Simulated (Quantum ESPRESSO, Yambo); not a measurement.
Two runs on CdS (Hawleyite).

```xyz
2
Lattice="0.0000 2.9165 2.9165 2.9165 0.0000 2.9165 2.9165 2.9165 0.0000" Properties=species:S:1:pos:R:3 pbc="T T T"
Cd    0.0000    0.0000    0.0000
S     1.4582    1.4583    1.4582
```

The cell and positions come from the Crystallography Open Database and are kept as given unless a step says otherwise.

The first (Yambo, G0W0 on PBE, norm-conserving files, 4×4×4 mesh, 125 bands, screening to 163.3 eV, Godby-Needs plasmon pole) moved the gap on the mesh from 1.14 eV to 2.13 eV.

**Question.** What gap does the second give (Yambo, evGW0 on PBE, norm-conserving files, 4×4×4 mesh, 125 bands, screening to 163.3 eV, Godby-Needs plasmon pole, carried to self-consistency)?

2.25 eV, that is +0.12 eV from the first. Updating the levels in G widens the gap a little.

The 4×4×4 mesh is coarse for this cell, which bears on the long-range parts of exchange and screening.

The many-body steps are scalar-relativistic: spin-orbit coupling is not in them.

Measured cost of this study's runs, whether or not they are used above (PBE, CdS, 2 atoms, cutoff 94 Ry), all on 4 MPI ranks of Arm Neoverse V1, shared host:

| program | run | k-mesh | bands | screening cutoff | frequencies | wall time |
| --- | --- | --- | --- | --- | --- | --- |
| Quantum ESPRESSO's pw.x | SCF | 6×6×6 | – | – | – | 8.9 s |
| Quantum ESPRESSO's pw.x | states at fixed density | 4×4×4 | 125 | – | – | 14 s |

Each time is that of one step. Some steps read the files of earlier runs, which need not all be listed here.

[Paths, hosts, dates, memory and timing lines, banners, echoed tables and standing remarks are left out of the program output.]

[Logs are printed without paths, hosts, clocks, repeated set-up lines and the standing remarks that a program may print on its own settings, such as how far it seeks lower states.]

[Runs of the session that timed out or met a known fault of the program may be left out.]

[Hosts, paths, dates, database ids (printed as entryN), source tags and the programs' standing remarks are cut or masked in the printed files.]

[This study's Quantum ESPRESSO runs used version 7.5.]
